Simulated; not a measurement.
# H_N (+2) in a 72-atom cell of AlGaN2 (P3m1), part 2 of 2

One charge state (+2) of a hydrogen on a lattice site in AlGaN2 (P3m1), run in a cell of 72 host atoms with 1 N taken out and 1 H put in.

Plane-wave PAW DFT, PBEsol; relaxation and single points of a defect supercell at fixed charge in a uniform background.

So far: Set-up; Geometry, PBEsol.

## (3) Levels and charges at this geometry

Level of this step: plane-wave PAW DFT, PBEsol; single point of a charged defect supercell on the structure relaxed with PBEsol.

Defect states can disperse in a cell of this size, so the energy is taken again at a 2×2×2 shifted mesh, on the relaxed structure. This run also reports how far each state near the gap is spread.

The sampling is now a 2×2×2 shifted mesh.

Input file qp2.point/input.yaml:

```yaml
crystal:
  checkpoint: "../qp2.relax.run"
  host: checkpoint
total_charge: 2
basis:
  ecutwfc: 420
  xc_grid: 2
hamiltonian:
  xc: pbesol
kpoints:
  mp_grid: { grid: [2, 2, 2], shift: [0.5, 0.5, 0.5] }
scf:
  occupations: { method: fermi_dirac, width: 0.01 }
  max_iter: 60
output:
  forces: true
  eigenvalues: true
  charged_corrections:
    epsilon: [5.11, 5.11, 5.28]
    static_epsilon: [9.11, 9.11, 10.27]
    defect_position: [0.555556, 0.444444, 0.55628]
  eigenstates: { localisation: true }
  populations: true
  band_densities: [{ bands: [v1, v1] }, { bands: [c1, c1] }]
  write_density: true
  write_potential: true
  volumetric_format: npy
checkpoint:
  read: "../qp2.relax.run"
  write: "../qp2.point.run"
  compress: false
  write_wavefunctions: false
  write_every: 100000
```

Command:

```
$ dft run input.yaml --threads 4 --pin off --max-ram 7536MiB --backend cpu --events-out ev --progress --plain --runs-dir out
```

Numbers of over 12 decimals in the logs are rounded to 6 here.

What it wrote:

```text
[...]
crystal.checkpoint: the structure is that of <dir>, a `relax` run, at its step 8: its result, under pbesol at a charge of 2 e; 72 atoms read, 0 with a starting moment; crystal.structure_sha256 for this input is
[...]
Crystal: 72 atoms, lattice volume = 786.622 Å³
Basis set: ecut = 420 eV, 15335 PW (Γ), exchange–correlation on 128×128×144 points (8 copies of the dense FFT grid, shifted against one another)
Bands: 303, of which v1, the nominal top of the filled ones, is band 231 counted from 1 (230 counted from 0)
Symmetry: 1 space group operations
[...]
k-points: 4 of 8 (time reversal used)
[...]
SCF iter   7: F=-90171.033527 eV  HF=-90171.033527 eV  |F-HF|=6.14e-9  |Δ(HF+E_count)|=   6.40e-9  Δρ=1.27e-6  dr2=1.62e-8  ethr=2.16e-11  ⟨swp⟩=10.8  Hψ=7152  notcnv=0
SCF 1 converged in 7 iterations: F = -90171.033527 eV  dr2 = 1.62e-8
[...]
SCF converged after 7 iterations
Free energy (F): -90171.033527 eV
[...]
Internal energy: -90171.033527 eV  (E = F + TS)
E sigma→0 (E₀):  -90171.033527 eV
Fermi energy:    9.877256 eV
[...]
--- Forces (eV/Å), atoms counted from 1 ---
  atom   1  Al    -0.07647878     0.04525463    -0.06579174
  atom   2  Ga     0.01112256     0.00491248     0.00417880
  [... 12 atoms left out ...]
  atom  15  N     -0.05631347     0.01618460    -0.04369127
  [... 17 atoms left out ...]
  atom  33  Al    -0.00402376     0.05139327    -0.03569910
  [... 2 atoms left out ...]
  atom  36  N      0.00090554    -0.00373972     0.00747772
  [... 1 atom left out ...]
  atom  38  Ga    -0.00524698    -0.00099823     0.02116981
  atom  39  H     -0.01207285     0.00218576    -0.01416873
  [... 7 atoms left out ...]
  atom  47  N     -0.04041795     0.04181394    -0.03156781
  [... 9 atoms left out ...]
  atom  57  Al     0.01082797    -0.00911022     0.02088028
  [... 2 atoms left out ...]
  atom  60  N      0.00588067    -0.00552835     0.01128715
  [... 4 atoms left out ...]
  atom  65  Al    -0.04440406    -0.02599715    -0.03015509
  [... 2 atoms left out ...]
  atom  68  N     -0.00093999     0.01087101    -0.00292908
  [... 4 atoms left out ...]
  max |Σ_I F_I| component: 1.22e-4 eV/Å
[...]
F Makov-Payne    = n/a  (the rows are of the electrons' constant alone; dft place-levels tells what screens the charge)
[...]
--- Band table (eV) ---
[...]
[... further k-points left out ...]
--- Löwdin populations: 72 sites ---
  site symbol       q [e]
     0     Al      1.8975
     1     Ga     12.2484
  [... 12 atoms left out ...]
    14      N      5.9171
  [... 17 atoms left out ...]
    32     Al      1.9129
  [... 2 atoms left out ...]
    35      N      5.7858
  [... 1 atom left out ...]
    37     Ga     12.2504
    38      H      1.1725
  [... 7 atoms left out ...]
    46      N      5.9171
  [... 9 atoms left out ...]
    56     Al      1.9179
  [... 2 atoms left out ...]
    59      N      5.7861
  [... 4 atoms left out ...]
    64     Al      1.9133
  [... 2 atoms left out ...]
    67      N      5.7860
  [... 4 atoms left out ...]
  spilling = 0.003798 (of n_electrons = 462.000000)
--- Band densities, each state counted as filled ---
  window                                       electrons  max residual (eV)  cut levels
  bands: [v1, v1]                               2.000000             3.5e-9           0
  bands: [c1, c1]                               2.000000             2.0e-4           0
```

Wall time 74 s (4 threads of Arm Neoverse V2, shared host); peak memory 4.3 GiB.

Under PBEsol at a 2×2×2 shifted mesh the largest force component on this structure is 0.08 eV/Å.

From eigenstates.tsv, first k-point; energies on the run's zero. The participation number counts the atoms that a state is spread over, of 72; bands count from 0.

```tsv
spin	band	energy (eV)	occupation	participation	largest share on	share
both	225	7.714	2.00	39.6	N52	0.06
both	226	7.773	2.00	39.5	N64	0.04
both	227	7.826	2.00	28.8	N8	0.07
both	228	7.864	2.00	37.5	N12	0.06
both	229	7.980	2.00	36.5	N28	0.05
both	230	8.081	2.00	34.8	N44	0.05
both	231	11.554	0.00	10.7	H39	0.22
both	232	11.606	0.00	9.5	Ga38	0.22
both	233	11.807	0.00	9.7	H39	0.24
both	234	12.565	0.00	57.4	Ga34	0.04
both	235	12.912	0.00	61.6	Al65	0.03
```

Under PBEsol at the first k-point of a 2×2×2 shifted mesh, the highest filled state is spread over 35 of 72 atoms, and the lowest empty one, 3.47 eV above it, is spread over 11 of 72 atoms.

Löwdin populations of the atoms near the centre, and their excess over far atoms of the same element, which can also hold differences between inequivalent host sites (the log counts sites from 0):

```tsv
atom	distance from the centre (Å)	electrons	excess
H39	0.09	1.173	-
Al33	2.11	1.913	0.022
Al65	2.11	1.913	0.023
Al57	2.11	1.918	0.027
Ga38	2.29	12.250	0.002
N68	3.08	5.786	-0.067
N36	3.08	5.786	-0.067
N60	3.08	5.786	-0.067
```

Smooth density of the highest filled band in the ac plane at fractional y = 0.444, through the centre, with atoms of Ga and N and H within 0.45 Å of it.

Ten steps, logarithmic in the rise over the least value, from '_' (0.00 × 1e-2 Å⁻³) to '@' (1.94 × 1e-2 Å⁻³), each cell a mean:
```
::....--==--::::::......::--::..........--====--::::
..::::..________........__________....::......______
--====--..____..::------..________::--==--..______::
**##**++--____::==++++++--....__..--++**++--....::==
######**--====--++****++--==##**--==**##**----==--++
******==++%%%%====++++==::==##**--==++++==--##%%**==
====----==**##==::----::..__....::::----::--++##++--
................____..________......................
________::--==--..________________________..--==--..
..____..--++**++--....__________________..::==##**--
..__..::++####++--::........________....::==**##**--
..__..::==**++--::::::......________....::==++++--..
..::....::--::......::::....______......::::----..__
::----::..____..::::----::..____....::--::....____..
++****++::____::--++++==--..____::--++++++--..__..--
##%%%%**==....--++####**++::__..--++######==....--++
%%@@%%##========**%%%%##++::----==**%%%%##++--====**
######****@@@@++++******==**%%##==++**##**==%%@@##++
==++==--++%%%%++--====--::++%%**----====----##@@##==
..........::::..__......__......____........::::::..
..____..::--====--..______..::----..______..--====--
--__::==****%%##++--__..--++++##**--....--++**%%%%**
==..--**%%@@@@%%**--..--++%%%%%%##==..::==##@@@@@@##
--..--++####****==--..--++##**++++--..::==**%%****++
```
Columns run along a (9.4 Å), rows up along c (10.2 Å). Atoms in or near the plane, at fractional coordinates: Ga at (0.22, 0.25), N at (0.22, 0.06), Ga at (0.22, 0.75), N at (0.22, 0.56), Ga at (0.56, 0.25), N at (0.56, 0.05), Ga at (0.56, 0.78), H at (0.56, 0.55), Ga at (0.89, 0.25), N at (0.89, 0.06), Ga at (0.89, 0.75), N at (0.89, 0.56).

Smooth density of the lowest empty band in the ac plane at fractional y = 0.444, through the centre, with atoms of Ga and N and H within 0.45 Å of it.

Ten even steps from '0' (-1.49 × 1e-2 Å⁻³) to '9' (9.23 × 1e-2 Å⁻³), each cell a mean:
```
11111111111111111111111111
11111111111111111111111111
11111111111111111111111111
11111111111111111111111111
11111111111112121111111111
11111111111133023211111111
11111111111257776321111111
11111111112358996421111111
11111111112345654321111111
11111122112333222221112211
11111232123332222222123221
11111121123443333332112211
11111111112343334432111111
11111111112223333322111111
11111111111112222111111111
11111111111111111111111111
11111111111111111111111111
11111111111111111111111111
11111111111111111111111111
11111111111111111111111111
11111111111111111111111111
11111121111111111111111111
11111121111111111111112111
11111111111111111111111111
```
Columns run along a (9.4 Å), rows up along c (10.2 Å). Atoms in or near the plane, at fractional coordinates: Ga at (0.22, 0.25), N at (0.22, 0.06), Ga at (0.22, 0.75), N at (0.22, 0.56), Ga at (0.56, 0.25), N at (0.56, 0.05), Ga at (0.56, 0.78), H at (0.56, 0.55), Ga at (0.89, 0.25), N at (0.89, 0.06), Ga at (0.89, 0.75), N at (0.89, 0.56).

Valence density in the ac plane at fractional y = 0.444, through the centre, with atoms of Ga and N and H within 0.45 Å of it. It is the smooth field of the valence electrons, not physical close to the nuclei.

Values in e/Å³, 13 rows by 16 columns, each cell a mean:
```
 0  0  0  0  0  0  0  0  0  0  0  0  0  0  0  0
 0  0  0  0  0  0  0  0  0  0  0  0  0  0  0  0
 0  0  1  8  3  0  0  1 12 14  1  0  0  2  9  1
 0  0  1 16  5  0  0  0  3  3  0  0  0  3 17  2
 0  0  0  1  1  0  0  0  0  0  0  0  0  1  1  0
 0  0  1  3  2  0  0  0  1  1  0  0  0  2  3  1
 0  0  1  1  1  0  0  0  0  0  0  0  0  1  1  1
 0  0  0  0  0  0  0  0  0  0  0  0  0  0  0  0
 0  0  0  1  0  0  0  0  1  1  0  0  0  0  1  0
 0  0  1 21  6  0  0  1 12 15  1  0  0  4 22  2
 0  0  1  4  1  0  0  0  2  3  0  0  0  1  4  1
 0  0  1  2  1  0  0  0  2  2  0  0  0  1  2  1
 0  0  1  3  2  0  0  1  2  3  1  0  0  2  3  1
```
Columns run along a (9.4 Å), rows up along c (10.2 Å). Atoms in or near the plane, at fractional coordinates: Ga at (0.22, 0.25), N at (0.22, 0.06), Ga at (0.22, 0.75), N at (0.22, 0.56), Ga at (0.56, 0.25), N at (0.56, 0.05), Ga at (0.56, 0.78), H at (0.56, 0.55), Ga at (0.89, 0.25), N at (0.89, 0.06), Ga at (0.89, 0.75), N at (0.89, 0.56).

From the caveats of place-levels on the PBEsol run of this state at a 2×2×2 shifted mesh, each cut to its opening words:

- charge +2: it parts from the run at its places by a charge that spreads by about 2 Å along one vector (1.4 Å or more is wide), by its potential at epsilon [5.11, 5.11, [...]
- charge +2: its alignment with the host at atomic sites is doubtful: the mean over the far sites moves by -0.0549 eV from their farther parts to their nearer, more than [...]

## (4) What came out

```json
{
 "charge": "+2",
 "total moment": "none, the run has no spin polarisation",
 "energy gained in the first finished relaxation of this state as set up": "3.38 eV, from the randomly displaced start",
 "largest displacement from the ideal sites": "0.34 Å",
 "neighbours of H39": "Al 2.07, Al 2.09, Al 2.09, Ga 2.38, N 3.00, N 3.01, N 3.01 Å",
 "move of H39 off its site": "0.08 Å",
 "highest filled state at the first k-point": "spread over 35 of 72 atoms",
 "lowest empty state at the first k-point": "3.47 eV above it, spread over 11 of 72 atoms"
}
```

At charge +2 the cell relaxes by 3.38 eV from its start (a figure that depends in part on that start) in its first finished relaxation; after the last one (PBEsol) atoms stand up to 0.34 Å from the ideal sites; at the first k-point the highest filled state is spread over 35 of 72 atoms and the lowest empty one lies 3.47 eV above it. place-levels (PBEsol) holds charge +2 at 0 μB, and puts (+3/+2) at 0.00 eV (with band filling) and (+2/+1) at 1.95 eV (no change of the lowest state) above the valence top, with a gap of 2.82 eV. The energy fell by 3.381 eV from the randomly displaced start; against the sites as typed, Ga38 ends farthest off, by 0.34 Å, once the mean shift is taken out. Against a neutral run at the same places, place-levels reads the difference in charge as wide (1.98 Å where it is widest against the cell, wide from 1.42 Å); the carrier so read can be that of either run. What this leaves open: PBEsol makes the gap too small and tends to spread out bound carriers.

[Logs are printed without paths, hosts, clocks, repeated set-up lines and the standing remarks that a program may print on its own settings, such as how far it seeks lower states.]

[Hosts, paths, dates, database ids (printed as entryN), source tags and the programs' standing remarks are cut or masked in the printed files.]

[A defect's name tells the site on which it was built; relaxed atoms can leave that site.]

[For some hosts the program warned that the k-mesh of the response run may be too coarse for force constants and the static dielectric constant; such warnings are not shown here.]
